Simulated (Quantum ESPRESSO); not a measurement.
## Band extrema and thermoelectric coefficients of CaS (Oldhamite)

How do electrons and holes move in CaS (Oldhamite)? Find the band edges, their curvature and the transport coefficients against doping.

Main program and level: Quantum ESPRESSO 7.5; DFT LDA, scalar-relativistic, plane waves, PseudoDojo norm-conserving pseudopotentials.

The database entry behind the starting cell differs from later determinations by our own check (0.1 to 0.3 % short, probably kX units), so it need not match the best structure at ambient conditions.

### 1. The starting structure

It takes space group Fm-3m (No. 225, cubic). Conventional cell: a = 5.686 Å, b = 5.686 Å, c = 5.686 Å, α = 90.00°, β = 90.00°, γ = 90.00°. Nearest to Ca lie 6 S at 2.84 Å. Nearest to S lie 6 Ca at 2.84 Å. Farther neighbours and most contacts between anions are not listed.

### 2. A first look on a coarse mesh

A cheap first run: it tells metal from semiconductor and sets the mesh and the occupations of what follows.

The input, probe.in:

```
&CONTROL
  calculation = 'scf'
  prefix      = 'x'
  outdir      = './tmp'
  pseudo_dir  = './pseudo'
  tprnfor     = .true.
  tstress     = .true.
  verbosity   = 'high'
/
&SYSTEM
  ibrav       = 0
  nat         = 2
  ntyp        = 2
  ecutwfc     = 72.0
  occupations = 'smearing'
  smearing    = 'gaussian'
  degauss     = 0.01
/
&ELECTRONS
  conv_thr         = 1.0d-07
  mixing_beta      = 0.7
  electron_maxstep = 100
/
ATOMIC_SPECIES
 Ca     40.0780  Ca.upf
 S      32.0600  S.upf
CELL_PARAMETERS angstrom
     0.000000000    2.843000000    2.843000000
     2.843000000    0.000000000    2.843000000
     2.843000000    2.843000000    0.000000000
ATOMIC_POSITIONS crystal
 Ca     0.000000000   0.000000000   0.000000000
 S      0.500000000   0.500000000   0.500000000
K_POINTS automatic
 6 6 6 0 0 0
```

On the command line:

```sh
OMP_NUM_THREADS=1 mpirun -n 4 pw.x -nk 4 -in probe.in > probe.out
```

The log of the run:

```text
Program PWSCF v.7.5

     This program is part of the open-source Quantum ESPRESSO suite
     for quantum simulation of materials; please cite
         "P. Giannozzi et al., J. Phys.:Condens. Matter 21 395502 (2009);
         "P. Giannozzi et al., J. Phys.:Condens. Matter 29 465901 (2017);
         "P. Giannozzi et al., J. Chem. Phys. 152 154105 (2020);
     in publications or presentations arising from this work. More details at

     Message from routine setup:
     using ibrav=0 with symmetry is DISCOURAGED, use correct ibrav instead

     G-vector sticks info
     --------------------
     sticks:   dense  smooth     PW     G-vecs:    dense   smooth      PW
     Sum        1147    1147    349                25605    25605    4111

     Using Slab Decomposition

     bravais-lattice index     =            0
     lattice parameter (alat)  =       7.5979  a.u.
     unit-cell volume          =     310.1396 (a.u.)^3
     number of atoms/cell      =            2
     number of atomic types    =            2
     number of electrons       =        16.00
     number of Kohn-Sham states=           12
     kinetic-energy cutoff     =      72.0000  Ry
     charge density cutoff     =     288.0000  Ry
     scf convergence threshold =      1.0E-07
     mixing beta               =       0.7000
     number of iterations used =            8  plain     mixing
     Exchange-correlation= SLA  PW   NOGX NOGC
                           (   1   4   0   0   0   0   0)

     celldm(1)=   7.597850  celldm(2)=   0.000000  celldm(3)=   0.000000
     celldm(4)=   0.000000  celldm(5)=   0.000000  celldm(6)=   0.000000

     crystal axes: (cart. coord. in units of alat)
               a(1) = (   0.000000   0.707107   0.707107 )
               a(2) = (   0.707107   0.000000   0.707107 )
               a(3) = (   0.707107   0.707107   0.000000 )

     reciprocal axes: (cart. coord. in units 2 pi/alat)
               b(1) = ( -0.707107  0.707107  0.707107 )
               b(2) = (  0.707107 -0.707107  0.707107 )
               b(3) = (  0.707107  0.707107 -0.707107 )

     PseudoPot. # 1 for Ca read from file:
     ./pseudo/Ca.upf
     Pseudo is Norm-conserving + core correction, Zval = 10.0
     Using radial grid of 1724 points,  6 beta functions with:
                l(1) =   0
                l(2) =   0
                l(3) =   1
                l(4) =   1
                l(5) =   2
                l(6) =   2

     PseudoPot. # 2 for S  read from file:
     ./pseudo/S.upf
     Pseudo is Norm-conserving + core correction, Zval =  6.0
     Using radial grid of 1132 points,  6 beta functions with:
                l(1) =   0
                l(2) =   0
                l(3) =   1
                l(4) =   1
                l(5) =   2
                l(6) =   2

     atomic species   valence    mass     pseudopotential
     Ca               10.00    40.07800     Ca( 1.00)
     S                 6.00    32.06000     S ( 1.00)

     48 Sym. Ops., with inversion, found

                                    s                        frac. trans.

      isym =  1     identity

 cryst.   s( 1) = (     1          0          0      )
                  (     0          1          0      )
                  (     0          0          1      )

 cart.    s( 1) = (  1.0000000 -0.0000000  0.0000000 )
                  ( -0.0000000  1.0000000  0.0000000 )
                  ( -0.0000000  0.0000000  1.0000000 )

      isym =  2     180 deg rotation - cart. axis [0,0,1]

 cryst.   s( 2) = (     0          1         -1      )
                  (     1          0         -1      )
                  (     0          0         -1      )

 cart.    s( 2) = ( -1.0000000  0.0000000  0.0000000 )
                  (  0.0000000 -1.0000000  0.0000000 )
                  (  0.0000000 -0.0000000  1.0000000 )

      isym =  3     180 deg rotation - cart. axis [0,1,0]

 cryst.   s( 3) = (     0         -1          1      )
                  (     0         -1          0      )
                  (     1         -1          0      )

 cart.    s( 3) = ( -1.0000000 -0.0000000 -0.0000000 )
                  (  0.0000000  1.0000000 -0.0000000 )
                  (  0.0000000  0.0000000 -1.0000000 )

      isym =  4     180 deg rotation - cart. axis [1,0,0]

 cryst.   s( 4) = (    -1          0          0      )
                  (    -1          0          1      )
                  (    -1          1          0      )

 cart.    s( 4) = (  1.0000000  0.0000000 -0.0000000 )
                  ( -0.0000000 -1.0000000 -0.0000000 )
                  ( -0.0000000 -0.0000000 -1.0000000 )

      isym =  5     180 deg rotation - cart. axis [1,1,0]

 cryst.   s( 5) = (    -1          0          1      )
[...]
cart.    s( 5) = ( -0.0000000  1.0000000 -0.0000000 )
[...]
isym =  6     180 deg rotation - cart. axis [1,-1,0]

 cryst.   s( 6) = (     0         -1          0      )
[...]
cart.    s( 6) = (  0.0000000 -1.0000000 -0.0000000 )
[...]
isym =  7      90 deg rotation - cart. axis [0,0,-1]

 cryst.   s( 7) = (     0          1          0      )
[...]
cart.    s( 7) = (  0.0000000  1.0000000  0.0000000 )
[...]
isym =  8      90 deg rotation - cart. axis [0,0,1]

 cryst.   s( 8) = (     1          0         -1      )
[...]
cart.    s( 8) = ( -0.0000000 -1.0000000  0.0000000 )
[...]
isym =  9     180 deg rotation - cart. axis [1,0,1]

 cryst.   s( 9) = (    -1          1          0      )
[...]
cart.    s( 9) = (  0.0000000  0.0000000  1.0000000 )
[...]
isym = 10     180 deg rotation - cart. axis [-1,0,1]

 cryst.   s(10) = (     0          0         -1      )
[...]
cart.    s(10) = ( -0.0000000  0.0000000 -1.0000000 )
[...]
isym = 11      90 deg rotation - cart. axis [0,1,0]

 cryst.   s(11) = (     0          0          1      )
[...]
cart.    s(11) = ( -0.0000000 -0.0000000  1.0000000 )
[...]
isym = 12      90 deg rotation - cart. axis [0,-1,0]

 cryst.   s(12) = (     1         -1          0      )
[...]
cart.    s(12) = (  0.0000000 -0.0000000 -1.0000000 )
[...]
isym = 13     180 deg rotation - cart. axis [0,1,1]

 cryst.   s(13) = (     1          0          0      )
[...]
cart.    s(13) = ( -1.0000000  0.0000000 -0.0000000 )
[...]
10.8828  11.7550  11.8845  11.8845

     occupation numbers
     1.0000   1.0000   1.0000   1.0000   1.0000   1.0000   1.0000   1.0000
     0.0000   0.0000   0.0000   0.0000

          k = 0.2357 0.0000-0.0000 (  3207 PWs)   bands (ev):

   -32.9672 -14.2299 -14.2006 -14.2006  -5.2239   4.4959   5.5326   5.5326
     9.2316  10.4147  10.7699  10.7738

     occupation numbers
     1.0000   1.0000   1.0000   1.0000   1.0000   1.0000   1.0000   1.0000
     0.0000   0.0000   0.0000   0.0000

          k = 0.3536 0.1179-0.1179 (  3198 PWs)   bands (ev):

   -32.9621 -14.2925 -14.2107 -14.2096  -4.9342   3.6287   4.9248   5.1258
     9.3240  11.2214  11.2676  11.7911

     occupation numbers
     1.0000   1.0000   1.0000   1.0000   1.0000   1.0000   1.0000   1.0000
     0.0000   0.0000   0.0000   0.0000

          k =-0.2357-0.4714 0.4714 (  3201 PWs)   bands (ev):

   -32.9579 -14.3428 -14.2240 -14.2113  -4.6667   3.0208   4.4462   4.7494
    10.2145  11.7892  12.0130  12.2891

     occupation numbers
     1.0000   1.0000   1.0000   1.0000   1.0000   1.0000   1.0000   1.0000
     0.0000   0.0000   0.0000   0.0000

          k =-0.1179-0.3536 0.3536 (  3202 PWs)   bands (ev):

   -32.9589 -14.3313 -14.2307 -14.2019  -4.7122   3.1280   4.5457   4.7123
    10.6495  11.2976  11.6768  12.0120

     occupation numbers
     1.0000   1.0000   1.0000   1.0000   1.0000   1.0000   1.0000   1.0000
     0.0000   0.0000   0.0000   0.0000

          k = 0.0000-0.2357 0.2357 (  3206 PWs)   bands (ev):

[...]
occupation numbers
[...]
k = 0.4714 0.0000-0.0000 (  3210 PWs)   bands (ev):

[...]
occupation numbers
[...]
k =-0.1179-0.5893 0.5893 (  3205 PWs)   bands (ev):

[...]
occupation numbers
[...]
k =-0.0000-0.4714 0.4714 (  3210 PWs)   bands (ev):

[...]
occupation numbers
[...]
k =-0.7071 0.0000 0.0000 (  3250 PWs)   bands (ev):

   -32.9550 -14.3196 -14.2398 -14.2398  -4.8150   3.5325   5.0371   5.0371
     8.0006  11.3236  11.6376  12.5032

     occupation numbers
     1.0000   1.0000   1.0000   1.0000   1.0000   1.0000   1.0000   1.0000
     0.0000   0.0000   0.0000   0.0000

          k =-0.2357-0.4714 0.7071 (  3201 PWs)   bands (ev):

   -32.9579 -14.3094 -14.2450 -14.2169  -4.7610   3.4168   4.5839   4.7181
     9.6197  11.3933  11.8854  12.0538

     occupation numbers
     1.0000   1.0000   1.0000   1.0000   1.0000   1.0000   1.0000   1.0000
     0.0000   0.0000   0.0000   0.0000

          k =-0.1179-0.3536 0.5893 (  3190 PWs)   bands (ev):

   -32.9559 -14.3129 -14.2604 -14.2271  -4.6732   3.4655   4.1679   4.5818
    10.5782  10.6979  12.1830  12.3379

     occupation numbers
     1.0000   1.0000   1.0000   1.0000   1.0000   1.0000   1.0000   1.0000
     0.0000   0.0000   0.0000   0.0000

          k =-0.7071 0.2357 0.0000 (  3202 PWs)   bands (ev):

   -32.9549 -14.2997 -14.2598 -14.2480  -4.7241   3.7499   4.4129   4.4344
     9.3446  11.5928  11.5967  12.2462

     occupation numbers
     1.0000   1.0000   1.0000   1.0000   1.0000   1.0000   1.0000   1.0000
     0.0000   0.0000   0.0000   0.0000

     the Fermi energy is     7.0862 ev

!    total energy              =     -99.79719379 Ry
     estimated scf accuracy    <       0.00000007 Ry
     smearing contrib. (-TS)   =      -0.00000000 Ry
     internal energy E=F+TS    =     -99.79719379 Ry

     The total energy is F=E-TS. E is the sum of the following terms:
     one-electron contribution =     -27.38238622 Ry
     hartree contribution      =      18.76004436 Ry
     xc contribution           =     -20.97379101 Ry
     ewald contribution        =     -70.20106092 Ry

     convergence has been achieved in   5 iterations

     Forces acting on atoms (cartesian axes, Ry/au):

     atom    1 type  1   force =     0.00000000    0.00000000   -0.00000000
     atom    2 type  2   force =     0.00000000   -0.00000000    0.00000000
     The non-local contrib.  to forces
     atom    1 type  1   force =    -0.00000000   -0.00000000    0.00000000
     atom    2 type  2   force =    -0.00000000    0.00000000   -0.00000000
     The ionic contribution  to forces
     atom    1 type  1   force =    -0.00000000   -0.00000000   -0.00000000
     atom    2 type  2   force =    -0.00000000    0.00000000   -0.00000000
     The local contribution  to forces
     atom    1 type  1   force =     0.00000000   -0.00000000    0.00000000
     atom    2 type  2   force =    -0.00000000    0.00000000    0.00000000
     The core correction contribution to forces
     atom    1 type  1   force =     0.00000000   -0.00000000    0.00000000
     atom    2 type  2   force =    -0.00000000    0.00000000   -0.00000000
     The Hubbard contrib.    to forces
     atom    1 type  1   force =     0.00000000    0.00000000    0.00000000
     atom    2 type  2   force =     0.00000000    0.00000000    0.00000000
     The SCF correction term to forces
     atom    1 type  1   force =     0.00000000   -0.00000000   -0.00000000
     atom    2 type  2   force =     0.00000000    0.00000000    0.00000000

     Total force =     0.000000     Total SCF correction =     0.000000

     Computing stress (Cartesian axis) and pressure

          total   stress  (Ry/bohr**3)                   (kbar)     P=      -38.68
  -0.00026292   0.00000000   0.00000000          -38.68        0.00        0.00
   0.00000000  -0.00026292   0.00000000            0.00      -38.68        0.00
   0.00000000   0.00000000  -0.00026292            0.00        0.00      -38.68

     kinetic stress (kbar)  10847.73     -0.00     -0.00
                               -0.00  10847.73     -0.00
                               -0.00     -0.00  10847.73

     local   stress (kbar)  -5756.02     -0.00     -0.00
                               -0.00  -5756.02      0.00
                               -0.00      0.00  -5756.02

     nonloc. stress (kbar)   5690.76      0.00      0.00
                                0.00   5690.76      0.00
                                0.00      0.00   5690.76

     hartree stress (kbar)   2966.08      0.00      0.00
                                0.00   2966.08     -0.00
                                0.00     -0.00   2966.08

     exc-cor stress (kbar)    432.47      0.00      0.00
                                0.00    432.47      0.00
                                0.00      0.00    432.47

     corecor stress (kbar)  -3120.47     -0.00     -0.00
                               -0.00  -3120.47     -0.00
                               -0.00     -0.00  -3120.47

     ewald   stress (kbar) -11099.23     -0.00      0.00
                               -0.00 -11099.23      0.00
                                0.00      0.00 -11099.23

     hubbard stress (kbar)      0.00      0.00      0.00
                                0.00      0.00      0.00
                                0.00      0.00      0.00

     DFT-D   stress (kbar)      0.00      0.00      0.00
[...]
XDM     stress (kbar)      0.00      0.00      0.00
[...]
dft-nl  stress (kbar)      0.00      0.00      0.00
                                0.00      0.00      0.00
                                0.00      0.00      0.00

     TS-vdW  stress (kbar)      0.00      0.00      0.00
                                0.00      0.00      0.00
                                0.00      0.00      0.00

     MDB     stress (kbar)      0.00      0.00      0.00
                                0.00      0.00      0.00
                                0.00      0.00      0.00

     3D-RISM stress (kbar)      0.00      0.00      0.00
                                0.00      0.00      0.00
                                0.00      0.00      0.00

     Writing all to output data dir ./tmp/x.save/ :
     XML data file, charge density, pseudopotentials, collected wavefunctions

   JOB DONE.
```

It took 2.4 s on 4 MPI ranks of Intel Xeon 6975P-C (Granite Rapids), shared host; peak memory 0.08 GiB; 8.9 s of CPU time.

Numbers from this step:

* free energy: -1357.8100 eV
* energy per atom: -678.9050 eV
* volume per atom: 22.98 Å³
* pressure: -3.868 GPa
* gap on the ground-state mesh: 2.139 eV

The cell starts stretched (-3.9 GPa), and the mesh shows a gap of 2.14 eV.

(Continued in part 2 of 4.)

[Launcher and loader lines and one remark on files are left out of these logs.]

[Logs are printed without paths, hosts, clocks, repeated set-up lines and the standing remarks that a program may print on its own settings, such as how far it seeks lower states.]

[Hosts, paths, dates, database ids (printed as entryN), source tags and the programs' standing remarks are cut or masked in the printed files.]
